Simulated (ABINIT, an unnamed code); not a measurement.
# AgBr (F-43m): Bethe-Salpeter spectra with ABINIT, part 2 of 2

Wanted: excitons and ε₂ of AgBr (F-43m), with cost.

ABINIT 10.8.3 and the unnamed code; LDA and many-body steps on it, plane waves. Known limits of the many-body steps: not at the basis limit; d shell near the gap, gap tends to lie low; no spin-orbit coupling; coarse k mesh; bindings not settled in the k mesh.

So far. Step 12 (Empty states on the mesh, 6×6×6 mesh, 27 bands): On this mesh the gap is 0.921 eV.

## (13) Denser, shifted k mesh (6×6×6)

This step: Bethe-Salpeter equation on LDA with a scissors shift, plane waves, norm-conserving pseudopotentials.

Contents of run.abi:

```
acell 3*1.0 Angstrom
rprim 
  -0.000000000000 3.119896340000 3.119896340000
  3.119896340000 -0.000000000000 3.119896340000
  3.119896340000 3.119896340000 -0.000000000000
ntypat 2
znucl 47 35
natom 2
typat 1 2
xred 
  0.000000000000 0.000000000000 0.000000000000
  0.750000000000 0.750000000000 0.750000000000
pp_dirpath "pseudos"
pseudos "Ag.upf, Br.upf"
ecut 39
ngkpt 6 6 6
nshiftk 1
shiftk 0.11 0.21 0.31
kptopt 3
chksymbreak 0
istwfk *1
occopt 1
irdwfk 1
optdriver 99
bs_calctype 1
mbpt_sciss 1.282 eV
bs_loband 6
nband 15
bs_exchange_term 1
bs_coulomb_term 21
bs_coupling 0
bs_algorithm 2
bs_freq_mesh 0 8 0.05 eV
zcut 0.15 eV
ecuteps 3
ecutwfn 19.5
inclvkb 2
mdf_epsinf 5.04
irdden 1
bs_haydock_niter 300
bs_haydock_tol -0.02 0
indata_prefix "in"
outdata_prefix "out"
tmpdata_prefix "tmp"
```

On the command line:

```
$ OMP_NUM_THREADS=1 mpirun -n 4 abinit run.abi > log
```

This step gave:

| Property | Result |
| --- | --- |
| direct gap of the transition levels | 2.204 eV |
| transitions in the window | 3456 |
| Coulomb term of one mesh cell | 0.3439 eV |

The ε₂ has structure finer than the step of the table below, so its rows give means over 0.25 eV, whole bins alone (the curve runs from 0 to 7.95 eV). Peaks (eV: height): BSE 1.850: 2.82, 2.550: 2.46, 4.050: 2.71, 6.400: 4.81, 7.200: 6.25; no electron-hole interaction 2.200: 2.02; Kohn-Sham, no shift 0.950: 2.02, 6.800: 5.93.

Mean over the three Cartesian directions of q; broadening 0.15 eV; transition window only. Limits: finite bands, cutoff and mesh; d shell near the gap, gap tends to lie low; no spin-orbit coupling; exciton not shown settled in the k mesh. The ε₂ by photon energy; means over each step:

| photon energy (eV) | BSE | no electron-hole interaction | Kohn-Sham, no shift |
| --- | --- | --- | --- |
| 0.25 | 0.0197 | 0.0101 | 0.0823 |
| 0.50 | 0.0426 | 0.0211 | 0.249 |
| 0.75 | 0.0733 | 0.0344 | 0.941 |
| 1.00 | 0.123 | 0.0523 | 1.64 |
| 1.25 | 0.224 | 0.0799 | 0.738 |
| 1.50 | 0.535 | 0.131 | 1.07 |
| 1.75 | 1.89 | 0.262 | 1.53 |
| 2.00 | 1.96 | 0.820 | 1.71 |
| 2.25 | 1.11 | 1.73 | 1.50 |
| 2.50 | 2.12 | 0.819 | 1.16 |
| 2.75 | 2.30 | 0.987 | 1.25 |
| 3.00 | 2.02 | 1.52 | 1.62 |
| 3.25 | 1.46 | 1.71 | 2.10 |
| 3.50 | 1.50 | 1.57 | 2.00 |
| 3.75 | 2.03 | 1.19 | 2.09 |
| 4.00 | 2.62 | 1.23 | 2.00 |
| 4.25 | 2.35 | 1.56 | 2.30 |
| 4.50 | 1.97 | 2.06 | 2.23 |
| 4.75 | 1.84 | 2.03 | 1.97 |
| 5.00 | 1.84 | 2.10 | 1.76 |
| 5.25 | 1.97 | 2.00 | 2.15 |
| 5.50 | 1.91 | 2.28 | 3.17 |
| 5.75 | 2.13 | 2.26 | 3.23 |
| 6.00 | 2.37 | 2.00 | 3.33 |
| 6.25 | 3.96 | 1.78 | 4.88 |
| 6.50 | 4.53 | 2.04 | 5.85 |
| 6.75 | 4.13 | 3.06 | 5.89 |
| 7.00 | 5.63 | 3.29 | 5.14 |
| 7.25 | 6.01 | 3.22 | 4.33 |
| 7.50 | 4.86 | 4.66 | 3.58 |
| 7.75 | 3.74 | 5.81 | 2.79 |

## (14) Negative scissors

Changes to run.abi since step 13:

```diff
@@ -15,6 +15,6 @@
 ecut 39
-ngkpt 6 6 6
+ngkpt 4 4 4
 nshiftk 1
-shiftk 0.11 0.21 0.31
-kptopt 3
+shiftk 0 0 0
+kptopt 1
 chksymbreak 0
@@ -25,18 +25,15 @@
 bs_calctype 1
-mbpt_sciss 1.282 eV
-bs_loband 6
+mbpt_sciss -3.0 eV
+bs_loband 11
 nband 15
 bs_exchange_term 1
-bs_coulomb_term 21
+bs_coulomb_term 11
 bs_coupling 0
-bs_algorithm 2
-bs_freq_mesh 0 8 0.05 eV
+bs_algorithm 1
+bs_freq_mesh 0 1 0.05 eV
 zcut 0.15 eV
-ecuteps 3
+ecuteps 3.6
 ecutwfn 19.5
 inclvkb 2
-mdf_epsinf 5.04
-irdden 1
-bs_haydock_niter 300
-bs_haydock_tol -0.02 0
+irdscr 1
 indata_prefix "in"
```

The run stopped with an error.

The program's words: The integral of the imaginary of dielectric function is negative !!!

The fault put into this input: negative scissors.

## (15) The runs together

```
                           run   mesh  transitions  broadening (eV)  direct gap (eV)  lowest state (eV)  binding (eV)  mesh cell's term (eV)  tallest peak (eV)  height
                      excitons  4×4×4         1024             0.15            2.068              1.815         0.253                  0.241               1.80    18.7
    triplet (no exchange term)  4×4×4          640             0.15            2.068              1.802         0.266                  0.241                  -       -
           beyond Tamm-Dancoff  4×4×4          640             0.15            2.068              1.810         0.258                  0.241               1.80    18.7
               model screening  4×4×4         1024             0.15            2.068                  -             -                  0.516               1.55    18.2
denser, shifted k mesh (6×6×6)  6×6×6         3456             0.15            2.204                  -             -                  0.344               7.20    6.25
denser, shifted k mesh (6×6×6)  6×6×6         3456             0.15            2.204                  -             -                  0.344               7.20    6.25
```

## (16) Summary of results

```
excitons                       : lowest state 1.815 eV (not settled in the k mesh)
triplet (no exchange term)     : lowest state 1.802 eV (not settled in the k mesh)
beyond Tamm-Dancoff            : lowest state 1.810 eV (not settled in the k mesh)
model screening                : tallest peak 1.6 eV
denser, shifted k mesh (6×6×6) : tallest peak 7.2 eV
denser, shifted k mesh (6×6×6) : tallest peak 7.2 eV
```

On the 4×4×4 mesh the lowest exciton lies at 1.815 eV, 0.253 eV below the direct gap; one cell of the mesh carries a screened Coulomb term of 0.24 eV, so this binding is not shown settled. Triplet (no exchange term), against «excitons (4×4×4)»: the lowest state moves by −0.013 eV (keys changed: bs_loband, bs_exchange_term and bs_freq_mesh). Triplets are dark. Beyond Tamm-Dancoff, against «excitons (4×4×4)»: the lowest state stays within 0.01 eV (keys changed: bs_loband, bs_coupling and bs_freq_mesh). Model screening, against «excitons (4×4×4)»: the tallest peak goes from 1.80 eV to 1.55 eV (keys changed: bs_coulomb_term, bs_algorithm, irdscr, mdf_epsinf, irdden, bs_haydock_niter and bs_haydock_tol). Denser, shifted k mesh (6×6×6), against «model screening (4×4×4)»: the tallest peak goes from 1.55 eV to 7.20 eV (keys changed: ngkpt, shiftk, kptopt and ecuteps). Denser, shifted k mesh (6×6×6), against «denser, shifted k mesh (6×6×6)»: the tallest peak stays. For «beyond Tamm-Dancoff» the program prints the energy to 0.01 eV alone, so further digits and smaller shifts mean nothing. A rigid shift treats all transitions alike. In the G0W0 table the openings from the upper filled bands to the empty bands at the same k run from +1.28 to +1.48 eV (median +1.48), where the shift is +1.28 eV, so peaks stand off by such differences. Lines within a few meV of each other can be one level split by numerical noise, or distinct levels. Screening is static and electronic alone, and only transitions inside the band window count. A d shell, filled or nearly so, lies near the gap. One-shot GW converges very slowly in bands there, not always from below, and on a semilocal start the gap tends to come out low; starts rich in exact exchange can overshoot instead. The many-body steps are scalar-relativistic: spin-orbit coupling is not in them.

[Paths, hosts, dates, memory and timing lines, banners, echoed tables and standing remarks are left out of the program output.]

[Logs are printed without paths, hosts, clocks, repeated set-up lines and the standing remarks that a program may print on its own settings, such as how far it seeks lower states.]

[Runs of the session that timed out or met a known fault of the program may be left out.]

[Hosts, paths, dates, database ids (printed as entryN), source tags and the programs' standing remarks are cut or masked in the printed files.]

[G0W0 gaps are taken among the corrected bands and points alone; a level outside them can change the order at an edge.]

[Where the unnamed code stands beside ABINIT at settings called matched, ABINIT's density can come from a denser mesh and the files from another edition; pairs whose starting gaps differed by over 0.03 eV were left out, so agreement reads better than it is.]
